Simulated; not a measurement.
**Formation energy and levels of the self-interstitial C_i (6-fold void) in C (Fd-3m)**

Charge states of C_i (6-fold void) in C (Fd-3m), set against the band edges. Model: a cell of 54 host atoms with 1 C put in.

Calculated with an electronic-structure code; place-levels on PBEsol runs: charge-transition levels and formation energies with image-charge correction and potential alignment at the atomic sites; PAW set soft_1.

Experimental background.

“Fermi level pinning by defects can explain the large reported carbon 1s binding energy variations in diamond” (2019, arxiv:1902.02958) quotes from earlier work for C, diamond (bulk crystal): band gap (band gap, experimental literature value) 5.5 eV [literature value quoted in passing in the introduction; temperature not stated].

## Step 1: Set-up

The cell holds 55 atoms: 55 C. Cell: a = 7.539 Å, b = 7.539 Å, c = 7.539 Å, α = 60.0°, β = 60.0°, γ = 60.0°. It derives from C (space group Fd-3m). Nearest the centre at fractional (0.708, 0.208, 0.208): C55 at 0.00 Å, C38 at 1.47 Å, C39 at 1.47 Å, C43 at 1.47 Å, C44 at 1.47 Å, C40 at 1.47 Å, C45 at 1.47 Å, C26 at 2.31 Å.

Coordinates:

```xyz
55
Lattice="0.0000 5.3306 5.3306 5.3306 0.0000 5.3306 5.3306 5.3306 0.0000" Properties=species:S:1:pos:R:3 pbc="T T T"
C     0.0000    0.0000    0.0000
C     0.8884    0.8884    0.8884
C     1.7769    1.7769    0.0000
C     2.6653    2.6653    0.8884
C     3.5538    3.5538    0.0000
C     4.4422    4.4422    0.8884
C     1.7769    0.0000    1.7769
C     2.6653    0.8884    2.6653
C     3.5538    1.7769    1.7769
C     4.4422    2.6653    2.6653
C     5.3306    3.5538    1.7769
C     6.2191    4.4422    2.6653
C     3.5538    0.0000    3.5538
C     4.4422    0.8884    4.4422
C     5.3306    1.7769    3.5538
C     6.2191    2.6653    4.4422
C     7.1075    3.5538    3.5538
C     7.9960    4.4422    4.4422
C     0.0000    1.7769    1.7769
C     0.8884    2.6653    2.6653
C     1.7769    3.5538    1.7769
C     2.6653    4.4422    2.6653
C     3.5538    5.3306    1.7769
C     4.4422    6.2191    2.6653
C     1.7769    1.7769    3.5538
C     2.6653    2.6653    4.4422
C     3.5538    3.5538    3.5538
C     4.4422    4.4422    4.4422
C     5.3306    5.3306    3.5538
C     6.2191    6.2191    4.4422
C     3.5538    1.7769    5.3306
C     4.4422    2.6653    6.2191
C     5.3306    3.5538    5.3306
C     6.2191    4.4422    6.2191
C     7.1075    5.3306    5.3306
C     7.9960    6.2191    6.2191
C     0.0000    3.5538    3.5538
C     0.8884    4.4422    4.4422
C     1.7769    5.3306    3.5538
C     2.6653    6.2191    4.4422
C     3.5538    7.1075    3.5538
C     4.4422    7.9960    4.4422
C     1.7769    3.5538    5.3306
C     2.6653    4.4422    6.2191
C     3.5538    5.3306    5.3306
C     4.4422    6.2191    6.2191
C     5.3306    7.1075    5.3306
C     6.2191    7.9960    6.2191
C     3.5538    3.5538    7.1075
C     4.4422    4.4422    7.9960
C     5.3306    5.3306    7.1075
C     6.2191    6.2191    7.9960
C     7.1075    7.1075    7.1075
C     7.9960    7.9960    7.9960
C     2.2211    4.8864    4.8864
```

The host's dielectric constants go in as inputs: 5.87 for the electrons alone, 5.87 with the ions, from a response run on this crystal (DFPT, PBEsol) at that run's own cell.

The cell's shortest repeat is 7.5 Å.

## Step 2: What was run first

A transition level is the Fermi level at which two charge states cost the same, so each charge needs its own total energy, at its own relaxed structure.

Random displacements of about 0.05 Å break the site symmetry at the start, so that the relaxation can reach a distorted minimum if there is one. Forces are taken on a 2×2×2 shifted mesh. The cell holds 1 electron more than the neutral one, with a uniform background that keeps it neutral on the whole. The electron count is odd, so at least one spin is unpaired; this run locks the moment at 1 μB.

The sampling was tested on the host first: at the k-points planned (1x1x1 Gamma-centred) its energy lies 0.297 eV an atom from the dense-mesh value, so the final energies take a denser sampling.

One of the inputs; charge, spin and start change from state to state.

Input file qm1_M1.relax/input.yaml:

```yaml
crystal:
  lattice:
    - [0.0, 1.77688093, 1.77688093]
    - [1.77688093, 0.0, 1.77688093]
    - [1.77688093, 1.77688093, 0.0]
  atoms:
    - { symbol: C, position: [0.0, 0.0, 0.0] }
    - { symbol: C, position: [0.25, 0.25, 0.25] }
  supercell: [3, 3, 3]
  defects:
    - { interstitial: { symbol: C, position: [0.708333, 0.208333, 0.208333] } }
total_charge: -1
basis:
  ecutwfc: 420
  xc_grid: 2
hamiltonian:
  xc: pbesol
  pseudopotentials: { kind: paw, paw: { folder: soft_1 }, xc_functional: pbe }
kpoints:
  mp_grid: { grid: [2, 2, 2], shift: [0.5, 0.5, 0.5] }
magnetization:
  spin_polarized: true
  initial_magnetization: 1
  spin_locking: { lock_magnetization: hard }
scf:
  occupations: { method: fixed }
  max_iter: 60
output:
  forces: true
  charged_corrections: { epsilon: 5.87, static_epsilon: 5.87 }
relax:
  f_tol: 0.02
  max_steps: 80
  random_displacement: { amplitude: 0.05, seed: 5687 }
checkpoint:
  write: "../qm1_M1.relax.run"
  compress: false
  write_wavefunctions: true
  write_every: 100000
```

Command:

```
$ dft run input.yaml --threads 4 --pin off --max-ram 15073MiB --backend cpu --events-out ev --progress --plain --runs-dir out
```

The run of this state that the levels use, under PBEsol:

Input file qm1_M1.point/input.yaml:

```yaml
crystal:
  checkpoint: "../qm1_M1.relax.run"
  host: checkpoint
total_charge: -1
basis:
  ecutwfc: 420
  xc_grid: 2
hamiltonian:
  xc: pbesol
  pseudopotentials: { kind: paw, paw: { folder: soft_1 }, xc_functional: pbe }
kpoints:
  mp_grid: { grid: [2, 2, 2], shift: [0.5, 0.5, 0.5] }
magnetization:
  spin_polarized: true
  initial_magnetization: 1
  spin_locking: { lock_magnetization: hard }
scf:
  occupations: { method: fixed }
  max_iter: 60
output:
  forces: true
  eigenvalues: true
  charged_corrections:
    epsilon: 5.87
    static_epsilon: 5.87
    defect_position: [0.708333, 0.208333, 0.208333]
  eigenstates: { localisation: true }
  populations: true
  efg: {}
checkpoint:
  read: "../qm1_M1.relax.run"
  write: "../qm1_M1.point.run"
  compress: false
  write_wavefunctions: false
  write_every: 100000
```

Relaxations under PBEsol at a 2×2×2 shifted mesh; times on 4 threads of Intel Xeon Platinum 8375C at 2.90GHz (Ice Lake), shared host:

```csv
charge,moment (μB),occupations,outcome,steps,largest displacement against the far atoms (Å),time
−1,1,fixed,converged,15,0.92,2.2 min
0,0,fixed,converged,15,0.92,51 s
+1,1,fixed,converged,12,0.92,94 s
0,2,fixed,converged,11,0.92,77 s
```

Single points under PBEsol at a 2×2×2 shifted mesh; times on 4 threads of Intel Xeon Platinum 8375C at 2.90GHz (Ice Lake), shared host:

| charge | moment (μB) | occupations | outcome | time |
| --- | --- | --- | --- | --- |
| −1 | 1 | fixed | converged | 15 s |
| 0 | 0 | fixed | converged | 6.2 s |
| +1 | 1 | fixed | converged | 16 s |
| 0 | 2 | fixed | converged | 16 s |

Distances (Å) from C55 to the nearest atoms after relaxation with PBEsol:

```
charge  moment (μB)      1.      2.      3.      4.      5.      6.
    −1            1  C 1.29  C 1.39  C 1.39  C 2.16  C 2.17  C 2.18
     0            0  C 1.28  C 1.39  C 1.39  C 2.15  C 2.16  C 2.17
     0            2  C 1.29  C 1.40  C 1.40  C 2.17  C 2.17  C 2.17
    +1            1  C 1.28  C 1.40  C 1.40  C 2.17  C 2.17  C 2.17
```

## Step 3: Placing the levels, PBEsol, a 2×2×2 shifted mesh

A charged cell interacts with its images and the background, and its potential has another zero than the host's. place-levels removes the first by a point-charge model, screened by the static dielectric constant since the ions have relaxed around the charge, and the second by comparing potentials at atoms far from the defect.

The host is a run of the defect-free crystal in the same cutoffs, grids and k-points, so that basis and sampling errors cancel in part in the differences. The host is run in a cell of 2 atoms on a matching mesh. Its band edges are searched through the zone by a band path, so the gap is smaller than, or equal to, that on the mesh. Chemical potentials are energies per atom of C (diamond), run with the same functional and cutoff. Carbon is taken as diamond, which semilocal functionals can put about 0.1 eV an atom over graphite.

Input file levels.point.yaml:

```yaml
host:
  run: host.point.run
states: [qm1_M1.point.run, q0.point.run, qp1_M1.point.run, q0_M2.point.run]
geometry_from:
  qm1_M1.point.run: qm1_M1.relax.run
  q0.point.run: q0.relax.run
  qp1_M1.point.run: qp1_M1.relax.run
  q0_M2.point.run: q0_M2.relax.run
  host.point.run: host.relax.run
chemical_potentials:
  C:
    energy: -246.668769
    dataset: "<sha256 of the dataset>"
epsilon: 5.87
static_epsilon: 5.87
vertical:
  - { from: qm1_M1.point.run, to: qm1_M1.point_neutral.run }
  - { from: qp1_M1.point.run, to: qp1_M1.point_neutral.run }
```

Command:

```
$ dft place-levels levels.point.yaml -- --threads 4 --pin off --max-ram 15073MiB
```

Numbers of over 12 decimals in the logs are rounded to 6 here.

Log:

```text
[... repeated set-up lines and file paths are left out, and long positions are rounded to six places ...]
(+1/0) 1.164 eV above the valence edge, 2.870 eV under the conduction edge
(0/-1) 3.401 eV above the valence edge, 0.633 eV under the conduction edge
formation energy of charge +1: +11.089 eV with the Fermi level at the valence edge
formation energy of charge 0: +12.253 eV with the Fermi level at the valence edge
formation energy of charge -1: +15.655 eV with the Fermi level at the valence edge
vertical -1 to 0: no energy, since no alignment is typed
  the change from vertical[0].from (qm1_M1.point.run) to vertical[0].to (qm1_M1.point_neutral.run): by its potential at epsilon 5.87 it stands at 0.687 0.351 0.348, with an rms radius of about 1.5 Å (0.9 0.9 0.8 Å across the planes of the cell's vectors); [...]
vertical +1 to 0: no energy, since no alignment is typed
  the change from vertical[1].from (qp1_M1.point.run) to vertical[1].to (qp1_M1.point_neutral.run): by its potential at epsilon 5.87 it stands at 0.732 0.395 0.070, with an rms radius of about 1.4 Å (0.8 0.8 0.8 Å across the planes of the cell's vectors); [...]
  edges by pbesol, gap 4.034 eV; the host is sampled to repeats of 15.08 Å
  the defect's cells are sampled to repeats of 15.08 Å, like sampling
  charge +1: -13569.2163 eV with its correction of +0.677 eV, at epsilon 5.87, aligned at sites: +0.1491 eV, mean over 16 atomic sites at or beyond 3.77 Å from the defect at [0.7083, 0.2083, 0.2083], with -0.001276 for the charge's moments and without [...]
  charge 0: +0.000 eV for its dipole among its images, +0.000 omitted
  charge -1: -13537.6121 eV with its correction of +0.201 eV, at epsilon 5.87, aligned at sites: +0.3267 eV, mean over 16 atomic sites at or beyond 3.77 Å from the defect at [0.7083, 0.2083, 0.2083], with +0.000001 for the charge's moments and without [...]
  charge 0: states[1] (q0.point.run) stands 0.192 eV higher, with a moment of 0.00 μB against 2.00
  of states[2] (qp1_M1.point.run): its alignment with the host at atomic sites is doubtful: the mean over the far sites moves by -0.0624 eV from their farther parts to their nearer, more than 0.05 eV. [...]
  of states[3] (q0_M2.point.run): stability_check_not_made
  of states[0] (qm1_M1.point.run): its alignment with the host at atomic sites is doubtful: the mean over the far sites moves by +0.0509 eV from their farther parts to their nearer, more than 0.05 eV. [...]
  of states[1] (q0.point.run): band_overlap_at_count; of the run under geometry_from: band_overlap_at_count
  of vertical[0].from (qm1_M1.point.run): band_overlap_at_count; of the run under geometry_from: band_overlap_at_count
  of vertical[0].to (qm1_M1.point_neutral.run): band_overlap_at_count
  of vertical[1].from (qp1_M1.point.run): band_overlap_at_count; of the run under geometry_from: band_overlap_at_count
  of vertical[1].to (qp1_M1.point_neutral.run): band_overlap_at_count
```

Wall time 0.35 s (4 threads of Intel Xeon Platinum 8375C at 2.90GHz (Ice Lake), shared host).

Under PBEsol the gap is 4.03 eV, (+1/0) 1.16, (0/−1) 3.40 eV.

Levels between the charges placed, in eV above the valence top:

```csv
,gap (eV),(+1/0),(0/−1)
PBEsol,4.03,1.16,3.40
```

Corrections by state:

```csv
charge,moment (μB),image terms and alignment (eV),band filling (eV),ε used,"over the lowest of its charge, as the program ranks them, band filling apart (eV)"
+1,1.0,0.677,-,5.87,0.000
0,2.0,0.000,-,-,0.000
−1,1.0,0.201,-,5.87,0.000
0,0.0,0.000,-,-,0.192
```

The charged structures listed were also run neutral, and place-levels reads from each pair, by the potential or the spins, how wide the charge is by which they differ; that can be the carrier of either run.

```csv
charge,rms radius (Å),spread where it is widest against the cell (Å),wide from (Å),reading
+1,1.4,0.80,1.07,narrow
−1,1.5,0.86,1.07,narrow
```

The neutral runs of these pairs need not share the spin of the lowest neutral state, and very wide values only mean spread over the cell.

From the program's caveats on the states, each cut to its opening words:

- charge +1 (1 μB): its alignment with the host at atomic sites is doubtful: the mean over the far sites moves by -0.0624 eV from their farther parts to their nearer, more than [...]
- charge +1 (1 μB): the far atoms show a dipole or second moment of the defect's charge, for which the correction takes or leaves out 0.111 eV: further moments aren't read, and [...]
- charge +1 (1 μB), −1 (1 μB), 0: filled levels lie above empty ones at the fixed electron count
- charge 0 (2 μB): flagged: stability check not made
- charge −1 (1 μB): its alignment with the host at atomic sites is doubtful: the mean over the far sites moves by +0.0509 eV from their farther parts to their nearer, more than [...]
- charge −1 (1 μB): the far atoms show a dipole or second moment of the defect's charge, for which the correction takes or leaves out 0.291 eV: further moments aren't read, and [...]

Chemical potentials of the elements' reference phases, run alike. Formation energies (elemental references), with the Fermi level at the valence top and at the conduction bottom (gap 4.03 eV):

```
charge  at valence top (eV)  at conduction bottom (eV)  correction included (eV)
    +1                11.09                      15.12                      0.68
     0                12.25                      12.25                      0.00
    −1                15.65                      11.62                      0.20
```

```
Fermi level (eV)  lowest formation energy (eV)
            0.00                         11.09
            0.37                         11.46
            0.73                         11.82
            1.10                         12.19
            1.47                         12.25
            1.83                         12.25
            2.20                         12.25
            2.57                         12.25
            2.93                         12.25
            3.30                         12.25
            3.67                         11.99
            4.03                         11.62
```

## Step 4: Levels against the band edges, PBEsol, cutoff 250

qm1_M1.s0/input.yaml, as its differences from qm1_M1.point/input.yaml of step 2:

```diff
@@ -5,3 +5,3 @@
 basis:
-  ecutwfc: 420
+  ecutwfc: 250
   xc_grid: 2
@@ -26,8 +26,4 @@
     defect_position: [0.708333, 0.208333, 0.208333]
-  eigenstates: { localisation: true }
-  populations: true
-  efg: {}
 checkpoint:
-  read: "../qm1_M1.relax.run"
-  write: "../qm1_M1.point.run"
+  write: "../qm1_M1.s0.run"
   compress: false
```

Run time: 8.9 s. Hardware: 4 threads; peak memory 0.83 GiB.

Input file levels.s0.yaml:

```yaml
host:
  run: host.s0.run
  levels_from: { run: edges.s0.run }
states: [qm1_M1.s0.run, q0.s0.run, qp1_M1.s0.run, q0_M2.s0.run]
geometry_from:
  qm1_M1.s0.run: qm1_M1.relax.run
  q0.s0.run: q0.relax.run
  qp1_M1.s0.run: qp1_M1.relax.run
  q0_M2.s0.run: q0_M2.relax.run
  host.s0.run: host.relax.run
```

Command:

```
$ dft place-levels levels.s0.yaml -- --threads 4 --pin off --max-ram 15073MiB
```

Log:

```text
(+1/0) 1.350 eV above the valence edge, 2.748 eV under the conduction edge
(0/-1) 3.534 eV above the valence edge, 0.563 eV under the conduction edge
  edges by pbesol of host.levels_from (edges.s0.run), its mesh sampled to repeats of 32.67 Å (the valence edge +0.273 eV and the conduction edge -0.497 eV from those of the host's own run), gap 4.097 eV; the host is sampled to repeats of 15.08 Å
[... the lines on each state left out ...]
```

The job ended after 0.26 s (4 threads).

Under PBEsol the gap is 4.10 eV, (+1/0) 1.35, (0/−1) 3.53 eV; the stage before (PBEsol) gave a gap of 4.03 eV and levels within 0.19 eV of these.

## Step 5: place-levels, PBEsol, cutoff 300

qm1_M1.s1/input.yaml, as its differences from qm1_M1.s0/input.yaml of step 4:

```diff
@@ -5,3 +5,3 @@
 basis:
-  ecutwfc: 250
+  ecutwfc: 300
   xc_grid: 2
@@ -27,3 +27,3 @@
 checkpoint:
-  write: "../qm1_M1.s0.run"
+  write: "../qm1_M1.s1.run"
   compress: false
```

Wall time 10 s (4 threads); peak memory 0.97 GiB.

Input file levels.s1.yaml:

```yaml
host:
  run: host.s1.run
states: [qm1_M1.s1.run, q0.s1.run, qp1_M1.s1.run, q0_M2.s1.run]
geometry_from:
  qm1_M1.s1.run: qm1_M1.relax.run
  q0.s1.run: q0.relax.run
  qp1_M1.s1.run: qp1_M1.relax.run
  q0_M2.s1.run: q0_M2.relax.run
  host.s1.run: host.relax.run
```

Command:

```
$ dft place-levels levels.s1.yaml -- --threads 4 --pin off --max-ram 15073MiB
```

Log:

```text
(+1/0) 1.182 eV above the valence edge, 2.837 eV under the conduction edge
(0/-1) 3.411 eV above the valence edge, 0.608 eV under the conduction edge
  edges by pbesol, gap 4.019 eV; the host is sampled to repeats of 15.08 Å
[... the lines on each state left out ...]
```

Elapsed: 0.21 s, on 4 threads.

Under PBEsol the gap is 4.02 eV, (+1/0) 1.18, (0/−1) 3.41 eV; the stage before (PBEsol) gave a gap of 4.10 eV and levels within 0.17 eV of these.

## Step 6: place-levels, PBEsol, cutoff 460

qm1_M1.s2/input.yaml, as its differences from qm1_M1.s1/input.yaml of step 5:

```diff
@@ -5,3 +5,3 @@
 basis:
-  ecutwfc: 300
+  ecutwfc: 460
   xc_grid: 2
@@ -27,3 +27,3 @@
 checkpoint:
-  write: "../qm1_M1.s1.run"
+  write: "../qm1_M1.s2.run"
   compress: false
```

It took 19 s on 4 threads; peak memory 1.5 GiB; 73 s of CPU time.

Input file levels.s2.yaml:

```yaml
host:
  run: host.s2.run
states: [qm1_M1.s2.run, q0.s2.run, qp1_M1.s2.run, q0_M2.s2.run]
geometry_from:
  qm1_M1.s2.run: qm1_M1.relax.run
  q0.s2.run: q0.relax.run
  qp1_M1.s2.run: qp1_M1.relax.run
  q0_M2.s2.run: q0_M2.relax.run
  host.s2.run: host.relax.run
```

Command:

```
$ dft place-levels levels.s2.yaml -- --threads 4 --pin off --max-ram 15073MiB
```

Log:

```text
(+1/0) 1.166 eV above the valence edge, 2.870 eV under the conduction edge
(0/-1) 3.403 eV above the valence edge, 0.633 eV under the conduction edge
  edges by pbesol, gap 4.036 eV; the host is sampled to repeats of 15.08 Å
[... the lines on each state left out ...]
```

It took 0.34 s on 4 threads.

Under PBEsol the gap is 4.04 eV, (+1/0) 1.17, (0/−1) 3.40 eV; the stage before (PBEsol) gave a gap of 4.02 eV and levels within 0.02 eV of these.

[end of part 1 of 2]

[Logs are printed without paths, hosts, clocks, repeated set-up lines and the standing remarks that a program may print on its own settings, such as how far it seeks lower states.]

[Hosts, paths, dates, database ids (printed as entryN), source tags and the programs' standing remarks are cut or masked in the printed files.]

[Where a table of states has a column of steps, it counts the stored structures, which are thinned; the runs took as many ionic steps or more.]

[A defect's name tells the site on which it was built; relaxed atoms can leave that site.]

[For some hosts the program warned that the k-mesh of the response run may be too coarse for force constants and the static dielectric constant; such warnings are not shown here.]
